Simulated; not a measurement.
# Magnetic state of CsReF6 from several starts, part 2 of 2

Aim: find out whether CsReF6 carries moments, and which collinear order costs least.

Plane-wave spin-polarised DFT; first run at LDA; each input names its own settings.

So far, largest site moment (μB): step 2 (run 1 (ferro +)) 0.841; step 3 (order 2, typed as antiferro q=(1/2,1/2,1/2) +−) 0.837.

## (4) Start 3: antiferro q=(0,1/2,1/2) +−

Level of this step: LDA; plane-wave spin-polarised DFT, collinear, default PAW files, self-consistent single point.

The density is converged from the given moments; the state reached depends on that start.

This order needs a doubled cell of 16 atoms.

This run holds the same structure in another cell (a 10.568 → 5.284 Å, b 7.071 → 10.568 Å, α 67.5 → 48.0°, β 48.0 → 99.0°, γ 48.0 → 96.0°).

The input, input.yaml:

```yaml
crystal:
  lattice:
    - [3.9265, 2.266965832, 2.7133333333]
    - [-7.853, 4.533931664, 5.4266666666]
    - [-3.9265, -2.2669658319, 5.4266666666]
  atoms:
    - { symbol: Cs, position: [0.5, 0.0, 0.5] }
    - { symbol: Cs, position: [0.5, 0.5, 0.5] }
    - { symbol: Re, position: [0.0, 0.0, 0.0], spin: 2.0 }
    - { symbol: Re, position: [0.0, 0.5, 0.0], spin: -2.0 }
    - { symbol: F, position: [0.1926, 0.3148, 0.2905] }
    - { symbol: F, position: [0.1926, 0.8148, 0.2905] }
    - { symbol: F, position: [0.2905, 0.63625, 0.9201] }
    - { symbol: F, position: [0.2905, 0.13625, 0.9201] }
    - { symbol: F, position: [0.9201, 0.04895, 0.1926] }
    - { symbol: F, position: [0.9201, 0.54895, 0.1926] }
    - { symbol: F, position: [0.8074, 0.6852, 0.7095] }
    - { symbol: F, position: [0.8074, 0.1852, 0.7095] }
    - { symbol: F, position: [0.7095, 0.36375, 0.0799] }
    - { symbol: F, position: [0.7095, 0.86375, 0.0799] }
    - { symbol: F, position: [0.0799, 0.95105, 0.8074] }
    - { symbol: F, position: [0.0799, 0.45105, 0.8074] }
magnetization:
  spin_polarized: true
kpoints:
  mp_grid: { grid: [6, 3, 6] }
hamiltonian:
  xc: lda
scf:
  occupations: { method: fermi_dirac, width: 0.05 }
  lower_state_search: "off"
checkpoint:
  write: ground.run
  compress: false
  write_wavefunctions: false
  write_every: 100000
```

On the command line:

```sh
$ dft run input.yaml --threads 4 --pin off --max-ram 8192MiB --backend cpu --events-out ev --progress --plain --runs-dir out
```

Numbers of over 12 decimals in the logs are rounded to 6 here.

Log:

```text
[...]
Crystal: 16 atoms, lattice volume = 289.824 Å³
Basis set: ecut = 420 eV, 5661 PW (Γ)
Bands: 84, of which v1, the nominal top of the filled ones, is band 66 counted from 1 (65 counted from 0)
Symmetry: 2 space group operations
[...]
k-points: 56 of 108
[...]
Starting moments: Σ|m| = 4 μB on 2 of 16 sites
[...]
Free energy (F): -41754.505706 eV
[...]
Internal energy: -41754.321695 eV  (E = F + TS)
E sigma→0 (E₀):  -41754.413701 eV
Entropy (-TS):   -0.184011 eV (-11.501 meV/atom)
Fermi energy:    4.530451 eV
[...]
[key lines of the parts left out:]
SCF converged after 20 iterations
Magnetization: 0.0000 μB (66.0000 up, 66.0000 down)
```

Run time: 44 s. Hardware: 4 threads of Arm Neoverse V1, shared host; peak memory 1.9 GiB; 2.8 min of CPU time.

Site moment by atom:

```tsv
atom	site moment (μB)
Cs1	0.000
Cs2	0.000
Re3	0.838
Re4	-0.838
F5	-0.069
F6	0.069
F7	-0.068
F8	0.068
F9	0.069
F10	-0.069
F11	-0.069
F12	0.069
F13	-0.068
F14	0.068
F15	0.069
F16	-0.069
```

The run ends antiferromagnetic, with moments up to 0.838 μB, 0.586 meV an atom above the first run in free energy.

## (5) Start 4: antiferro q=(0,0,1/2) +−

The cell is doubled to 16 atoms to hold this order.

This run holds the same structure in another cell (b 10.568 → 5.284 Å, c 7.071 → 10.568 Å, α 48.0 → 96.0°, β 99.0 → 96.0°).

The input, input.yaml:

```yaml
crystal:
  lattice:
    - [3.9265, 2.266965832, 2.7133333333]
    - [-3.9265, 2.266965832, 2.7133333333]
    - [0.0, -9.0678633278, 5.4266666666]
  atoms:
    - { symbol: Cs, position: [0.5, 0.5, 0.25] }
    - { symbol: Cs, position: [0.5, 0.5, 0.75] }
    - { symbol: Re, position: [0.0, 0.0, 0.0], spin: 2.0 }
    - { symbol: Re, position: [0.0, 0.0, 0.5], spin: -2.0 }
    - { symbol: F, position: [0.1926, 0.9201, 0.14525] }
    - { symbol: F, position: [0.1926, 0.9201, 0.64525] }
    - { symbol: F, position: [0.2905, 0.1926, 0.46005] }
    - { symbol: F, position: [0.2905, 0.1926, 0.96005] }
    - { symbol: F, position: [0.9201, 0.2905, 0.0963] }
    - { symbol: F, position: [0.9201, 0.2905, 0.5963] }
    - { symbol: F, position: [0.8074, 0.0799, 0.35475] }
    - { symbol: F, position: [0.8074, 0.0799, 0.85475] }
    - { symbol: F, position: [0.7095, 0.8074, 0.03995] }
    - { symbol: F, position: [0.7095, 0.8074, 0.53995] }
    - { symbol: F, position: [0.0799, 0.7095, 0.4037] }
    - { symbol: F, position: [0.0799, 0.7095, 0.9037] }
magnetization:
  spin_polarized: true
kpoints:
  mp_grid: { grid: [6, 6, 3] }
hamiltonian:
  xc: lda
scf:
  occupations: { method: fermi_dirac, width: 0.05 }
  lower_state_search: "off"
checkpoint:
  write: ground.run
  compress: false
  write_wavefunctions: false
  write_every: 100000
```

Log:

```text
[...]
Crystal: 16 atoms, lattice volume = 289.824 Å³
Basis set: ecut = 420 eV, 5663 PW (Γ)
Bands: 84, of which v1, the nominal top of the filled ones, is band 66 counted from 1 (65 counted from 0)
Symmetry: 2 space group operations
[...]
k-points: 56 of 108
[...]
Starting moments: Σ|m| = 4 μB on 2 of 16 sites
[...]
Free energy (F): -41754.509674 eV
[...]
Internal energy: -41754.330619 eV  (E = F + TS)
E sigma→0 (E₀):  -41754.420147 eV
Entropy (-TS):   -0.179055 eV (-11.191 meV/atom)
Fermi energy:    4.531395 eV
[...]
[key lines of the parts left out:]
SCF converged after 20 iterations
Magnetization: 0.0000 μB (66.0000 up, 66.0000 down)
```

Run time: 42 s. Hardware: 4 threads; peak memory 1.9 GiB; 2.7 min of CPU time.

The run ends antiferromagnetic, with moments up to 0.840 μB, 0.338 meV an atom above the first run in free energy.

## (6) Ranking

Lowest of the starts tried; no proof of the ground state. Ranking, by row:

```tsv
typed order	final state	order kept	energy over the lowest (meV an atom)	energy (meV a magnetic atom)	largest moment (μB)	net moment (μB a cell)	atoms
ferro +	ferromagnetic	yes	0	0	0.841	2	8
antiferro q=(0,0,1/2) +-	antiferromagnetic	yes	0.338	2.706	0.84	0	16
antiferro q=(0,1/2,1/2) +-	antiferromagnetic	yes	0.586	4.69	0.838	0	16
antiferro q=(1/2,1/2,1/2) +-	antiferromagnetic	yes	0.86	6.878	0.837	0	16
```

## (7) Do the couplings give these energies?

Couplings from a run on the lowest state (constrained moments), the nearest shells, then any above a tenth of the largest J:

```tsv
pair	distance (Å)	mean J (meV)	range within the shell (meV)
Re–Re	5.28	0.546	0
Re–Re	7.07	0.0293	0
Re–Re	7.85	0.00576	0
Re–Re	8.14	0.0206	0
Re–Re	9.47	0.0130	0
Re–Re	10.57	-0.00242	0
```

With E = −Σ J e·e over ordered pairs, summed pair by pair out to 11.31 Å, the orders cost (meV a magnetic atom):

```tsv
typed order	self-consistent	from the couplings
ferro +	0.0	0.0
antiferro q=(0,0,1/2) +-	2.7	2.7
antiferro q=(0,1/2,1/2) +-	4.7	4.6
antiferro q=(1/2,1/2,1/2) +-	6.9	6.8
```

## (8) Outcome

| Quantity | Value |
| --- | --- |
| lowest state found | ferromagnetic (typed ferro +) |
| largest site moment in that state | 0.841 μB |
| net moment a cell in that state | 2 μB |
| next state | antiferromagnetic, 2.71 meV a magnetic atom higher |

**Reading.** Of the runs that finished, the ferromagnetic state from the start «ferro +» lies lowest, with moments up to 0.841 μB, 2.7 meV a magnetic atom below the next, an antiferromagnetic state. The moments on Re change by no more than 1 % between the orders, so they keep their size. The couplings rank the orders as the self-consistent runs do; the largest miss is 0.0939 meV, on an order at 6.88 meV. These are free energies at a smearing of 0.05 eV; extrapolated to zero width the step to the next state is 4.29 meV a magnetic atom.

Caveats: Only free energies at a smearing of 0.05 eV are compared; with states at the Fermi level the differences shift at zero width. Only 4 distinct end states were reached, which is no proof of the ground state: further patterns and wavevectors are not in the ranking. The cell is a database entry; whether it is the phase that this substance takes at low temperature was not checked, so the results belong to this structure alone. The self-consistent state leaves out spin–orbit coupling, though moments sit on 4d or 5d atoms. The program's own search for lower states was off in the run that this rests on.

[Logs and program files are shortened in this print: banners, set-up blocks, solver, clock and traceback lines can be left out without a mark of their own.]

[Logs are printed without paths, hosts, clocks, repeated set-up lines and the standing remarks that a program may print on its own settings, such as how far it seeks lower states.]

[Hosts, paths, dates, database ids (printed as entryN), source tags and the programs' standing remarks are cut or masked in the printed files.]

[Where a cell is said to come from a database of computed structures, the database is the Materials Project.]
